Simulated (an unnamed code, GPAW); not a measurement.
# Optical response of a layer of CdBrCl (model structure)

Wanted: the polarisability per area and the absorbance of a CdBrCl (model structure) sheet. The cell was made here by substitution or stacking, whether or not such a phase is known. The cell is first relaxed with the unnamed code.

Program: GPAW 26.7.0. Level of theory: DFT, PBE, plane-wave PAW (GPAW data sets), scalar-relativistic, RPA, optical limit. Results are calculated unless marked as measured.

Most raw output is cut from this account.

## 1. Set-up

The cell holds 3 atoms: 1 Cd, 1 Br and 1 Cl. Its edges and angles: a = 4.307 Å, b = 4.304 Å, c = 29.704 Å, α = 90.0°, β = 90.0°, γ = 89.9°. The Cl of the upper face replaced by Br in a single layer of CdCl2. Vacuum lies along c. The height across the vacuum is the one that the program set for its solve, not the one typed.

## 2. Relaxation

The structure was built or cut out here, so it is relaxed before any spectrum is computed.

This step: DFT, PBE, plane-wave PAW, default files, scalar-relativistic, relaxation (unnamed code).

File input.yaml:

```yaml
crystal:
  lattice:
    - [4.30688265, 0.0, 0.0]
    - [0.00685821, 4.30353311, 0.0]
    - [0.0, 0.0, 18.82076046]
  atoms:
    - { symbol: Cd, position: [0.00858746, 0.49800599, 0.5001266] }
    - { symbol: Br, position: [0.50758646, 0.51474692, 0.57842594] }
    - { symbol: Cl, position: [0.0, 0.0, 0.42157406] }
  periodic: [true, true, false]
kpoints:
  mp_grid: { grid: [5, 5, 1] }
scf:
  occupations: { method: fermi_dirac, width: 0.05 }
hamiltonian:
  xc: pbe
output:
  forces: true
  stress: true
relax:
  f_tol: 0.02
  max_steps: 50
  cell: {}
```

Run with:

```bash
dft run input.yaml --threads 1 --pin off --max-ram 4096MiB --backend cpu --events-out ev --progress --plain --runs-dir out
```

Elapsed: 68 s, on 1 thread of Arm Neoverse V2, shared host; peak memory 0.57 GiB.

With the open boundary the program solves in a cell lengthened to 29.7 Å along the normal; volumes below are of that cell.

Step by step:

```
step  energy less that of the first step (eV)  largest force component (eV/Å)  volume (Å³)
   1                                   0.0000                          0.7517       550.56
   2                                  -0.0469                          0.2614       542.72
   3                                  -0.0565                          0.0448       537.80
   4                                  -0.0662                          0.0956       523.67
   5                                  -0.0694                          0.0532       513.35
   6                                  -0.0698                          0.0032       511.55
  7*                                  -0.0687                          0.0032       511.55
```

Relaxation steps marked * repeat the geometry before them on a plane-wave basis chosen anew for their cell, so energy and pressure can jump there.

```
cell as run  before  after  change
      a (Å)   4.307  4.209  -2.3 %
      b (Å)   4.304  4.091  -4.9 %
      γ (°)   89.91  89.92  +0.0 %
```

The atoms that moved most (Å, along periodic axes as changes of fractional coordinates times the final cell, across vacuum about the mean position):

```
atom      dx      dy      dz  length
 Br2  -0.009  -0.045   0.078   0.090
 Cd1  -0.013   0.027  -0.047   0.055
 Cl3   0.022   0.018  -0.031   0.043
```

Final coordinates:

```xyz
3
Lattice="4.2091 -0.0006 0.0000 0.0061 4.0914 0.0000 0.0000 0.0000 29.7041" Properties=species:S:1:pos:R:3
Cd    0.0261    2.0642    9.3661
Br    2.1305    2.0611   10.9646
Cl    0.0222    0.0181    7.9029
```

The relaxation ends with a largest force component of 0.0032 eV/Å.

## 3. Ground state

First the ground state: is it a metal or has it a gap?

This step: DFT, PBE, plane-wave PAW (GPAW data sets), scalar-relativistic, ground state (GPAW 26.7.0).

The cell differs from the one that the last finished run ended in (c 29.704 → 18.821 Å).

File gs.py:

```python
from ase import Atoms
from ase.dft.bandgap import bandgap
from gpaw import GPAW, PW, FermiDirac

atoms = Atoms(['Cd', 'Br', 'Cl'],
              cell=[[4.209142568100, -0.000595432700, 0.000000000000],
                    [0.006107600600, 4.091445326300, 0.000000000000],
                    [0.000000000000, 0.000000000000, 18.820760460000]],
              scaled_positions=[[0.005467260400, 0.504506336900, 0.496405499400],
                                [0.505429654900, 0.503822842500, 0.581337050700],
                                [0.005277004600, 0.004423730600, 0.418662949300]],
              pbc=[True, True, False])
atoms.calc = GPAW(mode=PW(500), xc='PBE', kpts={'size': (5, 6, 1), 'gamma': True},
                  occupations=FermiDirac(0.05), maxiter=150, txt='gs.txt')
print('energy (eV)', atoms.get_potential_energy())
print('Fermi level (eV)', atoms.calc.get_fermi_level())
print('valence electrons', atoms.calc.get_number_of_electrons())
print('gap (eV)', bandgap(atoms.calc, output=None)[0])
print('direct gap (eV)', bandgap(atoms.calc, direct=True, output=None)[0])
atoms.calc.write('gs.gpw')
```

Run with:

```bash
OMP_NUM_THREADS=1 python gs.py
```

Read-outs, printed or worked out from the files:

| Item | Value |
| --- | --- |
| energy | -7.215 eV |
| Fermi energy | -3.321 eV |
| gap on the k-mesh | 3.003 eV |
| direct gap on the mesh | 3.074 eV |
| electrons | 26 |

There is a gap, 3.00 eV on this mesh (points off the mesh can give less), so no carriers' term is needed.

## 4. Bands for the response

At the fixed density, many empty bands are solved on the mesh of the response, since the spectrum sums over them.

This step: DFT, PBE, plane-wave PAW (GPAW data sets), scalar-relativistic, bands at fixed density (GPAW 26.7.0).

File nscf.py:

```python
from ase.dft.bandgap import bandgap
from gpaw import GPAW, FermiDirac

calc = GPAW('gs.gpw').fixed_density(kpts={'size': (13, 14, 1), 'gamma': True}, nbands=66, convergence={'bands': 60},
                                    occupations=FermiDirac(0.001), txt='nscf.txt')
print('gap (eV)', bandgap(calc, output=None)[0])
print('direct gap (eV)', bandgap(calc, direct=True, output=None)[0])
print('top band over the Fermi level (eV)', min(calc.get_eigenvalues(kpt=k)[59] for k in range(len(calc.get_ibz_k_points()))) - calc.get_fermi_level())
calc.write('full.gpw', mode='all')
```

Run with:

```bash
OMP_NUM_THREADS=1 python nscf.py
```

This step gave:

* gap on the k-mesh: 2.997 eV

## 5. Dielectric function, RPA

Local fields let the induced charge screen the field inside the cell, which as a rule lowers ε, most along directions where the density is uneven.

This step: DFT, PBE, plane-wave PAW (GPAW data sets), scalar-relativistic, RPA, optical limit (GPAW 26.7.0).

File df.py:

```python
from gpaw.response.df import DielectricFunction

df = DielectricFunction('full.gpw', frequencies={'type': 'nonlinear', 'domega0': 0.03, 'omega2': 8},
                        ecut=60,
                        eta=0.1,
                        nbands=60,
                        truncation='2D',
                        txt='df.txt')
for direction in ['x', 'z']:
    df.get_polarizability(xc='RPA', direction=direction, filename=f'df_{direction}.csv')
```

Run with:

```bash
OMP_NUM_THREADS=1 python df.py
```

This step gave:

| Property | Result |
| --- | --- |
| static polarisability along x | 0.9807 Å |
| strongest absorbance peak | 7.766 eV |
| peak absorbance | 7.502 % |

The absorbance of the free sheet, E ∥ x has structure finer than the step of the table below, so its rows give means over 0.5 eV, whole bins alone (the curve runs from 0 to 15.0 eV). Peaks (eV: height): 4.98: 5.31, 6.44: 3.91, 7.79: 7.49, 8.45: 5.94, 9.42: 6.32, 10.31: 5.54, 12.18: 5.16.

Values under the direct gap are tails of Lorentzian lines. Table of absorbance of the free sheet, E ∥ x by photon energy; means over each step:

```
photon energy (eV)  absorbance of the free sheet, E ∥ x (%)
               0.5                                   9.3e-4
               1.0                                  0.00377
               1.5                                  0.00953
               2.0                                   0.0207
               2.5                                   0.0456
               3.0                                    0.135
               3.5                                     1.16
               4.0                                     2.18
               4.5                                     3.37
               5.0                                     4.61
               5.5                                     3.19
               6.0                                     3.19
               6.5                                     3.37
               7.0                                     3.08
               7.5                                     6.21
               8.0                                     5.92
               8.5                                     5.32
               9.0                                     4.59
               9.5                                     5.36
              10.0                                     4.52
              10.5                                     5.44
              11.0                                     5.14
              11.5                                     4.35
              12.0                                     4.98
              12.5                                     4.52
              13.0                                     4.21
              13.5                                     3.98
              14.0                                     3.37
              14.5                                     3.19
```

The Im polarisability per area has structure finer than the step of the table below, so its rows give means over 0.5 eV, whole bins alone (the curve runs from 0 to 15.0 eV). Peaks (eV: height): E ∥ x 4.98: 1.77, 6.44: 0.992, 7.73: 1.64, 9.42: 1.13, 10.31: 0.895; E ∥ z 5.87: 0.0888, 11.33: 0.283, 12.59: 0.427, 13.60: 0.415, 14.59: 0.407.

Values under the direct gap are tails of Lorentzian lines. Im polarisability per area against photon energy; means over each step:

```
photon energy (eV)  E ∥ x (Å)  E ∥ z (Å)
               0.5    0.00269     1.9e-4
               1.0    0.00578     4.0e-4
               1.5    0.00984     6.4e-4
               2.0     0.0161     9.2e-4
               2.5     0.0283    0.00133
               3.0     0.0695    0.00208
               3.5      0.517    0.00583
               4.0      0.872     0.0231
               4.5       1.21     0.0320
               5.0       1.53     0.0458
               5.5      0.942     0.0695
               6.0      0.862     0.0767
               6.5      0.845     0.0473
               7.0      0.713     0.0308
               7.5       1.39     0.0572
               8.0       1.24      0.117
               8.5       1.04      0.116
               9.0      0.839      0.127
               9.5      0.940      0.131
              10.0      0.742      0.169
              10.5      0.862      0.217
              11.0      0.775      0.242
              11.5      0.621      0.263
              12.0      0.686      0.257
              12.5      0.595      0.392
              13.0      0.532      0.365
              13.5      0.483      0.382
              14.0      0.392      0.348
              14.5      0.357      0.389
```

Re polarisability per area against photon energy:

```
photon energy (eV)  E ∥ x (Å)  E ∥ z (Å)
               0.0      0.981      0.297
               0.5      0.987      0.298
               1.0       1.01      0.299
               1.5       1.05      0.302
               2.0       1.11      0.306
               2.5       1.21      0.311
               3.0       1.41      0.319
               3.5       1.83      0.333
               4.0       1.44      0.342
               4.5       1.41      0.344
               5.0      0.535      0.357
               5.5      0.483      0.345
               6.0      0.619      0.325
               6.5      0.308      0.312
               7.0      0.786      0.362
               7.5      0.868      0.411
               8.0     -0.112      0.401
               8.5    -0.0807      0.379
               9.0     0.0978      0.377
               9.5     -0.201      0.416
              10.0     0.0748      0.434
              10.5    -0.0838      0.424
              11.0     -0.209      0.429
              11.5     -0.117      0.360
              12.0     -0.155      0.445
              12.5     -0.261      0.412
              13.0     -0.236      0.295
              13.5     -0.285      0.320
              14.0     -0.235      0.259
              14.5     -0.203      0.253
```

## 6. Summary of results

```
static polarisability along x : 0.981 Å
strongest absorbance peak     : 7.77 eV
peak absorbance               : 7.50 %
```

At this level (PBE, RPA) the CdBrCl sheet has a static in-plane polarisability of 0.98 Å and absorbs 0.0 % of green light at normal incidence. In the base run the highest peak of the absorbance is 7.5 % of normally incident light, at 7.77 eV (E ∥ x, up to 15 eV). On the mesh the gap is 3.00 eV and the least direct gap 3.07 eV, so on this mesh the band edges lie at different points. Excitons and phonon-assisted transitions are missing; PBE gaps are as a rule too small, which pulls the onset down and the polarisability up. The sum runs over mesh points, so small or evenly spaced maxima can still be ripples of the mesh. GPAW gives the polarisability directly, with the Coulomb interaction cut off across the sheet. In this version of GPAW the matrix elements of the optical limit are incomplete, which can lower ε − 1 by up to a tenth where first-row anions or d states rule, and shift it by more in d metals. Besides steps told in other documents, this task had 1 run with a known fault of program or setting; those not told in a step above aren't shown.

[Machine, clock and banner lines and Python warnings are left out of the logs.]

[Logs are printed without paths, hosts, clocks, repeated set-up lines and the standing remarks that a program may print on its own settings, such as how far it seeks lower states.]

[Hosts, paths, dates, database ids (printed as entryN), source tags and the programs' standing remarks are cut or masked in the printed files.]
